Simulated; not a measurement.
# Charge state −1 of N_O in SrO (Fm-3m)

Wanted: the geometry of N_O at charge −1 in SrO (Fm-3m), and the states that it brings. We take a cell of 54 host atoms with 1 O taken out and 1 N put in.

Main program and level: unnamed code; plane-wave PAW DFT, r2SCAN; relaxation and single points of a defect supercell at fixed charge in a uniform background.

**1. The starting structure**

The cell holds 54 atoms: 27 Sr, 26 O and 1 N. Cell: a = 10.947 Å, b = 10.947 Å, c = 10.947 Å, α = 60.0°, β = 60.0°, γ = 60.0°. It derives from SrO (space group Fm-3m). Nearest the centre at fractional (0.667, 0.667, 0.333): N52 at 0.00 Å, Sr27 at 2.58 Å, Sr33 at 2.58 Å, Sr31 at 2.58 Å, Sr43 at 2.58 Å, Sr45 at 2.58 Å, Sr49 at 2.58 Å, O46 at 3.65 Å. The cell carries charge −1.

Coordinates:

```xyz
54
Lattice="0.0000 7.7404 7.7404 7.7404 0.0000 7.7404 7.7404 7.7404 0.0000" Properties=species:S:1:pos:R:3 pbc="T T T"
Sr    2.5801    2.5801    2.5801
O     0.0000    0.0000    0.0000
Sr    5.1603    5.1603    2.5801
O     2.5801    2.5801    0.0000
Sr    7.7404    7.7404    2.5801
O     5.1603    5.1603    0.0000
Sr    5.1603    2.5801    5.1603
O     2.5801    0.0000    2.5801
Sr    7.7404    5.1603    5.1603
O     5.1603    2.5801    2.5801
Sr   10.3205    7.7404    5.1603
O     7.7404    5.1603    2.5801
Sr    7.7404    2.5801    7.7404
O     5.1603    0.0000    5.1603
Sr   10.3205    5.1603    7.7404
O     7.7404    2.5801    5.1603
Sr   12.9007    7.7404    7.7404
O    10.3205    5.1603    5.1603
Sr    2.5801    5.1603    5.1603
O     0.0000    2.5801    2.5801
Sr    5.1603    7.7404    5.1603
O     2.5801    5.1603    2.5801
Sr    7.7404   10.3205    5.1603
O     5.1603    7.7404    2.5801
Sr    5.1603    5.1603    7.7404
O     2.5801    2.5801    5.1603
Sr    7.7404    7.7404    7.7404
O     5.1603    5.1603    5.1603
Sr   10.3205   10.3205    7.7404
O     7.7404    7.7404    5.1603
Sr    7.7404    5.1603   10.3205
O     5.1603    2.5801    7.7404
Sr   10.3205    7.7404   10.3205
O     7.7404    5.1603    7.7404
Sr   12.9007   10.3205   10.3205
O    10.3205    7.7404    7.7404
Sr    2.5801    7.7404    7.7404
O     0.0000    5.1603    5.1603
Sr    5.1603   10.3205    7.7404
O     2.5801    7.7404    5.1603
Sr    7.7404   12.9007    7.7404
O     5.1603   10.3205    5.1603
Sr    5.1603    7.7404   10.3205
O     2.5801    5.1603    7.7404
Sr    7.7404   10.3205   10.3205
O     5.1603    7.7404    7.7404
Sr   10.3205   12.9007   10.3205
O     7.7404   10.3205    7.7404
Sr    7.7404    7.7404   12.9007
O     5.1603    5.1603   10.3205
Sr   10.3205   10.3205   12.9007
N     7.7404    7.7404   10.3205
Sr   12.9007   12.9007   12.9007
O    10.3205   10.3205   10.3205
```

Screening for the image-charge correction: ε∞ = 3.86, ε0 = 21.43, computed on the host (DFPT, PBEsol, on the r2SCAN cell), and a cell off the functional's own equilibrium shifts the ionic part.

The cell's shortest repeat is 10.9 Å.

**2. Relaxation, r2SCAN**

Each atom starts 0.05 Å or so off its site in a random direction: a symmetric start keeps its symmetry, and would miss off-centre moves and Jahn–Teller distortions. Forces are taken at one point at (¼, ¼, ¼). The cell holds 1 electron more than the neutral one, with a uniform background that keeps it neutral on the whole.

File qm1.relax/input.yaml:

```yaml
crystal:
  lattice:
    - [0.0, 2.58013597, 2.58013597]
    - [2.58013597, 0.0, 2.58013597]
    - [2.58013597, 2.58013597, 0.0]
  atoms:
    - { symbol: Sr, position: [0.5, 0.5, 0.5] }
    - { symbol: O, position: [0.0, 0.0, 0.0] }
  supercell: [3, 3, 3]
  defects: [{ substitution: { at: 51, symbol: "N" } }]
total_charge: -1
basis:
  ecutwfc: 500
  xc_grid: 2
hamiltonian:
  xc: r2scan
  pseudopotentials: { kind: paw, paw: { folder: soft_1 } }
kpoints:
  mp_grid: { grid: [1, 1, 1], shift: [0.25, 0.25, 0.25] }
scf:
  occupations: { method: fixed }
  max_iter: 100
output:
  forces: true
  charged_corrections: { epsilon: 3.86, static_epsilon: 21.43 }
relax:
  f_tol: 0.02
  max_steps: 80
  random_displacement: { amplitude: 0.05, seed: 6985 }
checkpoint:
  write: "../qm1.relax.run"
  compress: false
  write_wavefunctions: true
  write_every: 100000
```

Command:

```
$ dft run input.yaml --threads 4 --pin off --max-ram 7536MiB --backend cpu --events-out ev --progress --plain --runs-dir out
```

Numbers of over 12 decimals in the logs are rounded to 6 here.

What it wrote:

```text
[... repeated set-up lines and file paths are left out, and long positions are rounded to six places ...]
Engine: dft, x86_64-unknown-linux-gnu
Pseudopotentials: kind: paw
Pseudopotential: Sr, paw, valence charge 10, recommended cutoff 500 eV (meta_gga), soft_1/Sr.paw
Pseudopotential: O, paw, valence charge 6, recommended cutoff 500 eV (meta_gga), soft_1/O.paw
Pseudopotential: N, paw, valence charge 5, recommended cutoff 500 eV (meta_gga), soft_1/N.paw
Functional definition: r2SCAN
  parameter k0 = 0.174
  parameter k1 = 0.065
  parameter a1 = 4.9479
  exchange = r2scan_x(k0 = k0, k1 = k1, a1 = a1)
  correlation = r2scan_c
Crystal: 54 atoms, lattice volume = 927.516 Å³
Basis set: ecut = 500 eV, 23505 PW (Γ), exchange–correlation on 160×160×160 points (8 copies of the dense FFT grid, shifted against one another)
Bands: 270, of which v1, the nominal top of the filled ones, is band 216 counted from 1 (215 counted from 0)
Symmetry: 1 space group operations
k-points: 1
Non-local potential: Sr, projectors of the file, l = 0: 3, l = 1: 2, l = 2: 2
Non-local potential: O, projectors of the file, l = 0: 2, l = 1: 2, l = 2: 1
Non-local potential: N, projectors of the file, l = 0: 2, l = 1: 2, l = 2: 1
PAW form: soft (Blöchl's): semilocal exchange-correlation on the pseudo side does not see the compensation charge
PAW frozen core: Sr, regenerated for the run's functional (the file was generated under x = pbe(κ = 0.804, μ = 0.219515), c = pbe(β = 0.066725))
PAW frozen core: O, regenerated for the run's functional (the file was generated under x = pbe(κ = 0.804, μ = 0.219515), c = pbe(β = 0.066725))
PAW frozen core: N, regenerated for the run's functional (the file was generated under x = pbe(κ = 0.804, μ = 0.219515), c = pbe(β = 0.066725))
PAW one-centre angular grid: Sr, 302 points (default); XC on 160 Gauss nodes
PAW one-centre angular grid: O, 302 points (default); XC on 160 Gauss nodes
PAW one-centre angular grid: N, 302 points (default); XC on 160 Gauss nodes
Initial density: superposition of atomic densities (chi_scale 0.1, normalization cell, long waves kept (reshape's long-wave potential 0.14 eV rms))
Initial wavefunctions: pseudopotential atomic-orbital guess
Functional: x = r2scan, c = r2scan; τ floored in thin density (d = 2e-4 eV/Å³)
SCF iter   1: F=—  HF=-111237.650254 eV  |F-HF|=—  |Δ(HF+E_count)|=         —  Δρ=8.06e-2  dr2=5.63e1  dr2_τ=2.32e0  ethr=3.10e-3  ⟨swp⟩=8.0  Hψ=952  notcnv=0  defer=54
preconditioner: auto → Resta (q_TF=auto, 2.402 Å⁻¹)  ε∞=3.2  [insulator: Δε(μ)=2.901 eV  Ē_g=16.082 eV  n_scr=228 (ndim 8)  ℏωp=23.7 eV  f_vac=0.000  ε∞_Penn≈3.2]
SCF iter   2: F=—  HF=-111233.901196 eV  |F-HF|=—  |Δ(HF+E_count)|=    3.75e0  Δρ=3.32e-2  dr2=1.21e1  dr2_τ=1.95e0  ethr=3.10e-3  ⟨swp⟩=9.0  Hψ=569  notcnv=0  defer=52
SCF iter   3: F=—  HF=-111233.329256 eV  |F-HF|=—  |Δ(HF+E_count)|=   5.72e-1  Δρ=1.61e-2  dr2=2.95e0  dr2_τ=1.16e-1  ethr=2.80e-3  ⟨swp⟩=3.0  Hψ=354  notcnv=0  defer=51
SCF iter   4: F=—  HF=-111234.113264 eV  |F-HF|=—  |Δ(HF+E_count)|=   7.84e-1  Δρ=3.36e-3  dr2=9.24e-2  dr2_τ=1.29e-2  ethr=6.83e-4  ⟨swp⟩=3.0  Hψ=380  notcnv=0  defer=54
SCF iter   5: F=—  HF=-111234.141753 eV  |F-HF|=—  |Δ(HF+E_count)|=   2.85e-2  Δρ=1.98e-3  dr2=2.90e-2  dr2_τ=3.81e-3  ethr=2.14e-5  ⟨swp⟩=8.0  Hψ=475  notcnv=0  defer=52
SCF iter   6: F=—  HF=-111234.137209 eV  |F-HF|=—  |Δ(HF+E_count)|=   4.54e-3  Δρ=5.18e-4  dr2=1.84e-3  dr2_τ=3.14e-4  ethr=6.71e-6  ⟨swp⟩=2.0  Hψ=412  notcnv=0  defer=52
SCF iter   7: F=—  HF=-111234.139578 eV  |F-HF|=—  |Δ(HF+E_count)|=   2.37e-3  Δρ=1.23e-4  dr2=9.90e-5  dr2_τ=2.73e-5  ethr=4.25e-7  ⟨swp⟩=3.0  Hψ=562  notcnv=0  defer=52
SCF iter   8: F=—  HF=-111234.139602 eV  |F-HF|=—  |Δ(HF+E_count)|=   2.33e-5  Δρ=5.32e-5  dr2=2.73e-5  dr2_τ=4.23e-6  ethr=2.29e-8  ⟨swp⟩=3.0  Hψ=405  notcnv=0  defer=52
SCF iter   9: F=-111234.139598 eV  HF=-111234.139598 eV  |F-HF|=2.90e-7  |Δ(HF+E_count)|=   3.24e-6  Δρ=1.73e-5  dr2=1.98e-6  dr2_τ=3.27e-7  ethr=2.31e-9  ⟨swp⟩=7.0  Hψ=876  notcnv=0
SCF 1 converged in 9 iterations: F = -111234.139598 eV  dr2 = 1.98e-6
  greatest PAW one-centre occupation: 0.989 electrons in one spin orbital (limit 2), on the Sr atom at site 26 (counted from 0), in its partial waves of l = 0
relax step   1: F+E_penalty+E_count = -111234.13959816 eV  Δ(F+E_penalty+E_count) = +0.000e0 eV  max|allowed force component| = 9.464e-1 eV/Å  Δτ_max = 0.0000 Å  (9 SCF iters, dr2 threshold 1.00e-5 eV, accepted)
[... the SCF cycles and remarks between the steps are left out from here to the last step ...]
relax step   2: F+E_penalty+E_count = -111233.61298322 eV  Δ(F+E_penalty+E_count) = +5.266e-1 eV  max|allowed force component| = 2.017e0 eV/Å  Δτ_max = 0.1948 Å  (7 SCF iters, dr2 threshold 5.60e-5 eV, rejected (line search))
relax step   3: F+E_penalty+E_count = -111234.75345059 eV  Δ(F+E_penalty+E_count) = -6.139e-1 eV  max|allowed force component| = 2.470e-2 eV/Å  Δτ_max = 0.0913 Å  (10 SCF iters, accepted)
SCF iter   1: F=—  HF=-111234.750836 eV  |F-HF|=—  |Δ(HF+E_count)|=         —  Δρ=3.54e-4  dr2=7.78e-4  dr2_τ=1.28e-2  ethr=4.86e-6  ⟨swp⟩=6.0  Hψ=563  notcnv=0  defer=52
SCF iter   2: F=—  HF=-111234.752744 eV  |F-HF|=—  |Δ(HF+E_count)|=   1.91e-3  Δρ=1.61e-4  dr2=1.91e-4  dr2_τ=2.14e-5  ethr=1.80e-7  ⟨swp⟩=2.0  Hψ=506  notcnv=0  defer=52
SCF iter   3: F=—  HF=-111234.752689 eV  |F-HF|=—  |Δ(HF+E_count)|=   5.47e-5  Δρ=7.94e-5  dr2=5.95e-5  dr2_τ=9.86e-6  ethr=4.42e-8  ⟨swp⟩=3.0  Hψ=386  notcnv=0  defer=50
SCF iter   4: F=—  HF=-111234.754465 eV  |F-HF|=—  |Δ(HF+E_count)|=   1.78e-3  Δρ=1.96e-5  dr2=2.96e-6  dr2_τ=6.77e-7  ethr=1.38e-8  ⟨swp⟩=3.0  Hψ=308  notcnv=0  defer=50
SCF iter   5: F=—  HF=-111234.754467 eV  |F-HF|=—  |Δ(HF+E_count)|=   2.07e-6  Δρ=8.07e-6  dr2=3.84e-7  dr2_τ=4.68e-8  ethr=6.85e-10  ⟨swp⟩=3.0  Hψ=389  notcnv=0  defer=50
SCF iter   6: F=-111234.754467 eV  HF=-111234.754467 eV  |F-HF|=1.75e-8  |Δ(HF+E_count)|=   2.78e-7  Δρ=2.19e-6  dr2=3.29e-8  dr2_τ=4.83e-9  ethr=2.31e-11  ⟨swp⟩=5.0  Hψ=936  notcnv=0
SCF 4 converged in 6 iterations: F = -111234.754467 eV  dr2 = 3.29e-8
relax step   4: F+E_penalty+E_count = -111234.75446711 eV  Δ(F+E_penalty+E_count) = -1.017e-3 eV  max|allowed force component| = 3.142e-3 eV/Å  Δτ_max = 0.0051 Å  (6 SCF iters, accepted)
NSCF: frozen V_eff on 1 k-points
the band table was solved once a step of the walk had ended and its energy, with any forces and stress, was formed, with the checks that follow a solve (1455 applications of the Hamiltonian). They found nothing against the state; [...]
iter 1 solved again at ethr=7.61e-12 eV; its pass at ethr=3.10e-3 eV (dr2=3.29e-8 eV) is discarded
SCF iter   1: F=—  HF=-111234.754467 eV  |F-HF|=—  |Δ(HF+E_count)|=         —  Δρ=2.18e-6  dr2=3.27e-8  dr2_τ=4.82e-9  ethr=7.61e-12  ⟨swp⟩=1.0  Hψ=751  notcnv=0
SCF iter   2: F=-111234.754467 eV  HF=-111234.754467 eV  |F-HF|=1.16e-10  |Δ(HF+E_count)|=   1.19e-9  Δρ=8.65e-7  dr2=4.60e-9  dr2_τ=1.32e-9  ethr=7.58e-12  ⟨swp⟩=4.0  Hψ=761  notcnv=0
SCF 5 converged in 2 iterations: F = -111234.754467 eV  dr2 = 4.60e-9
NSCF: frozen V_eff on 1 k-points
the band table was solved once a step of the walk had ended and its energy, with any forces and stress, was formed, with the checks that follow a solve (965 applications of the Hamiltonian). They found nothing against the state; [...]
SCF converged after 2 iterations
Free energy (F): -111234.754467 eV
Harris-Foulkes:  -111234.754467 eV  (|F-HF|=1.16e-10)
Internal energy: -111234.754467 eV  (E = F + TS)
E sigma→0 (E₀):  -111234.754467 eV
Fermi energy:    9.175795 eV
--- Per-component energies (eV) ---
  E_band       = -1902.760640
  E_kinetic    = 10927.636518
  E_local      = -23794.201758  (includes V_loc(G=0)·N_el)
  E_nonlocal   = 7662.029994
  E_hartree    = 6336.193333
  E_xc         = -6425.777873
  E_vxc        = -7441.457331  (∫ρ·V_xc dr)
  E_paw        = -77626.157834  (= ΣΔE_a)
  E_vpaw       = -2354.828116  (= ΣTr[D̂ρ^β])
  E_aug_tail   = 0.007289  (compensation charges beyond the density's cutoff)
  E_vtau       = 425.666242  (kinetic-family band-sum trace: ∫τ·v_τ [+ j·A + Jᵃ·Aᵃ] dr)
  E_ewald      = -28309.681123
  E_core_change = -4.803011  (= ΣΔE_core)
  E_smearing   = -0.000000  (= −TS)
  E_closure    = -0.000000  (closes the sum)
  E_deformation_potential = -18.593320  (in the stress; not in F)
  Σ components = -111234.754467   (vs F -111234.754467, Δ=0.00e0)
--- Forces (eV/Å), atoms counted from 1 ---
  atom   1  Sr    -0.00018385    -0.00068023    -0.00003350
  atom   2  O     -0.00040254     0.00065887    -0.00132015
  [... 24 atoms left out ...]
  atom  27  Sr     0.00086312     0.00269776    -0.00075850
  [... 3 atoms left out ...]
  atom  31  Sr     0.00036566    -0.00159848     0.00224108
  [... 1 atom left out ...]
  atom  33  Sr     0.00044973    -0.00026723    -0.00083986
  [... 2 atoms left out ...]
  atom  36  O      0.00163567     0.00029638    -0.00170686
  [... 6 atoms left out ...]
  atom  43  Sr    -0.00065119     0.00009442     0.00066642
  [... 1 atom left out ...]
  atom  45  Sr    -0.00021957     0.00038077    -0.00144027
  [... 2 atoms left out ...]
  atom  48  O     -0.00104788     0.00313595    -0.00244916
  atom  49  Sr    -0.00152182    -0.00152728     0.00148619
  [... 2 atoms left out ...]
  atom  52  N     -0.00040931     0.00047352    -0.00084443
  [... 1 atom left out ...]
  atom  54  O      0.00124212     0.00120059    -0.00069719
  max |Σ_I F_I| component: 5.90e-3 eV/Å
--- Charged-cell corrections in eV (Makov–Payne, q = -1.000 e, ε = 21.430) ---
  F (periodic)     = -111234.754467  (uncorrected; the corrections below are reported, never added to it)
  E_corr1          = +0.099502  (monopole, q²α_M/2εL)
  F Makov-Payne    = -111234.654965  (F + E_corr1; no measured alignment; for a localised charge, not one spread in a band: unchecked)
  no potential alignment in this run, which stands beside a crystal: run the host's input off dft write-host-input, and read the two finished runs by dft place-levels (neither reads a slab, a wire or a sheet, whose cell leaves a vacuum)
--- Band table (eV) ---
  k-point 0: bands = ["-25.9168", "-25.8855", "-25.8507", "-25.8503", [... 262 left out ...] "15.4742", "15.4867", "15.4868", "15.7022"]
--- Relaxed structure (4 steps of the walk, 3 accepted, 0 SCFs on fresh bases) ---
  F+E_penalty+E_count = -111234.75446711 eV   max|allowed force component| = 3.142e-3 eV/Å
  atoms:
    - { symbol: Sr, position: [0.166072, 0.166573, 0.166896] }
    - { symbol: O, position: [0.000824, 0.001383, -0.000838] }
    [... 24 atoms left out ...]
    - { symbol: Sr, position: [0.501367, 0.501967, 0.498623] }
    [... 3 atoms left out ...]
    - { symbol: Sr, position: [0.501375, 0.831405, 0.169184] }
    [... 1 atom left out ...]
    - { symbol: Sr, position: [0.501294, 0.831369, 0.498599] }
    [... 2 atoms left out ...]
    - { symbol: O, position: [0.329035, 0.666628, 0.670911] }
    [... 6 atoms left out ...]
    - { symbol: Sr, position: [0.830898, 0.501925, 0.169165] }
    [... 1 atom left out ...]
    - { symbol: Sr, position: [0.830816, 0.501858, 0.498584] }
    [... 2 atoms left out ...]
    - { symbol: O, position: [0.666064, 0.329626, 0.670884] }
    - { symbol: Sr, position: [0.830799, 0.831349, 0.169124] }
    [... 2 atoms left out ...]
    - { symbol: N, position: [0.666096, 0.666684, 0.333863] }
    [... 1 atom left out ...]
    - { symbol: O, position: [0.666070, 0.666604, 0.670899] }
```

Elapsed: 91 s, on 4 threads of Intel Xeon Platinum 8259CL at 2.50GHz (Skylake/Cascade Lake), shared host; peak memory 2.3 GiB.

The steps of the relaxation:

| step | energy less that of the first step (eV) | largest force component (eV/Å) |
| --- | --- | --- |
| 1 | 0.0000 | 0.9464 |
| 2 | 0.5266 | 2.0174 |
| 3 | -0.6139 | 0.0247 |
| 4 | -0.6149 | 0.0031 |

Relaxation step 2 was tried and not accepted.

The atoms that moved most (Å, from the sites as typed, ahead of the random displacement, the mean shift of all atoms taken out):

| atom | dx | dy | dz | length |
| --- | --- | --- | --- | --- |
| O14 | -0.029 | 0.000 | 0.029 | 0.041 |
| O10 | -0.029 | 0.029 | 0.000 | 0.041 |
| O22 | 0.029 | -0.029 | 0.000 | 0.041 |
| O36 | 0.029 | 0.000 | -0.029 | 0.041 |
| O38 | 0.000 | -0.029 | 0.029 | 0.041 |
| O40 | 0.029 | 0.000 | 0.029 | 0.040 |
| O16 | 0.000 | 0.028 | 0.029 | 0.040 |
| O34 | 0.000 | -0.028 | -0.029 | 0.040 |

The largest force component ends at 0.0031 eV/Å, within the tolerance of 0.02 eV/Å. The energy fell by 0.61 eV, counted from the randomly displaced start.

Neighbours of N52 at the end:

| atom | distance (Å) |
| --- | --- |
| Sr49 | 2.549 |
| Sr31 | 2.550 |
| Sr33 | 2.550 |
| Sr45 | 2.550 |
| Sr27 | 2.550 |
| Sr43 | 2.550 |
| O40 | 3.689 |
| O16 | 3.689 |
| O54 | 3.689 |
| O38 | 3.689 |
| O50 | 3.689 |
| O22 | 3.689 |
| O46 | 3.689 |
| O48 | 3.689 |
| O14 | 3.689 |
| O34 | 3.689 |

(Continued in part 2 of 2.)

[Logs are printed without paths, hosts, clocks, repeated set-up lines and the standing remarks that a program may print on its own settings, such as how far it seeks lower states.]

[Hosts, paths, dates, database ids (printed as entryN), source tags and the programs' standing remarks are cut or masked in the printed files.]

[A defect's name tells the site on which it was built; relaxed atoms can leave that site.]

[For some hosts the program warned that the k-mesh of the response run may be too coarse for force constants and the static dielectric constant; such warnings are not shown here.]
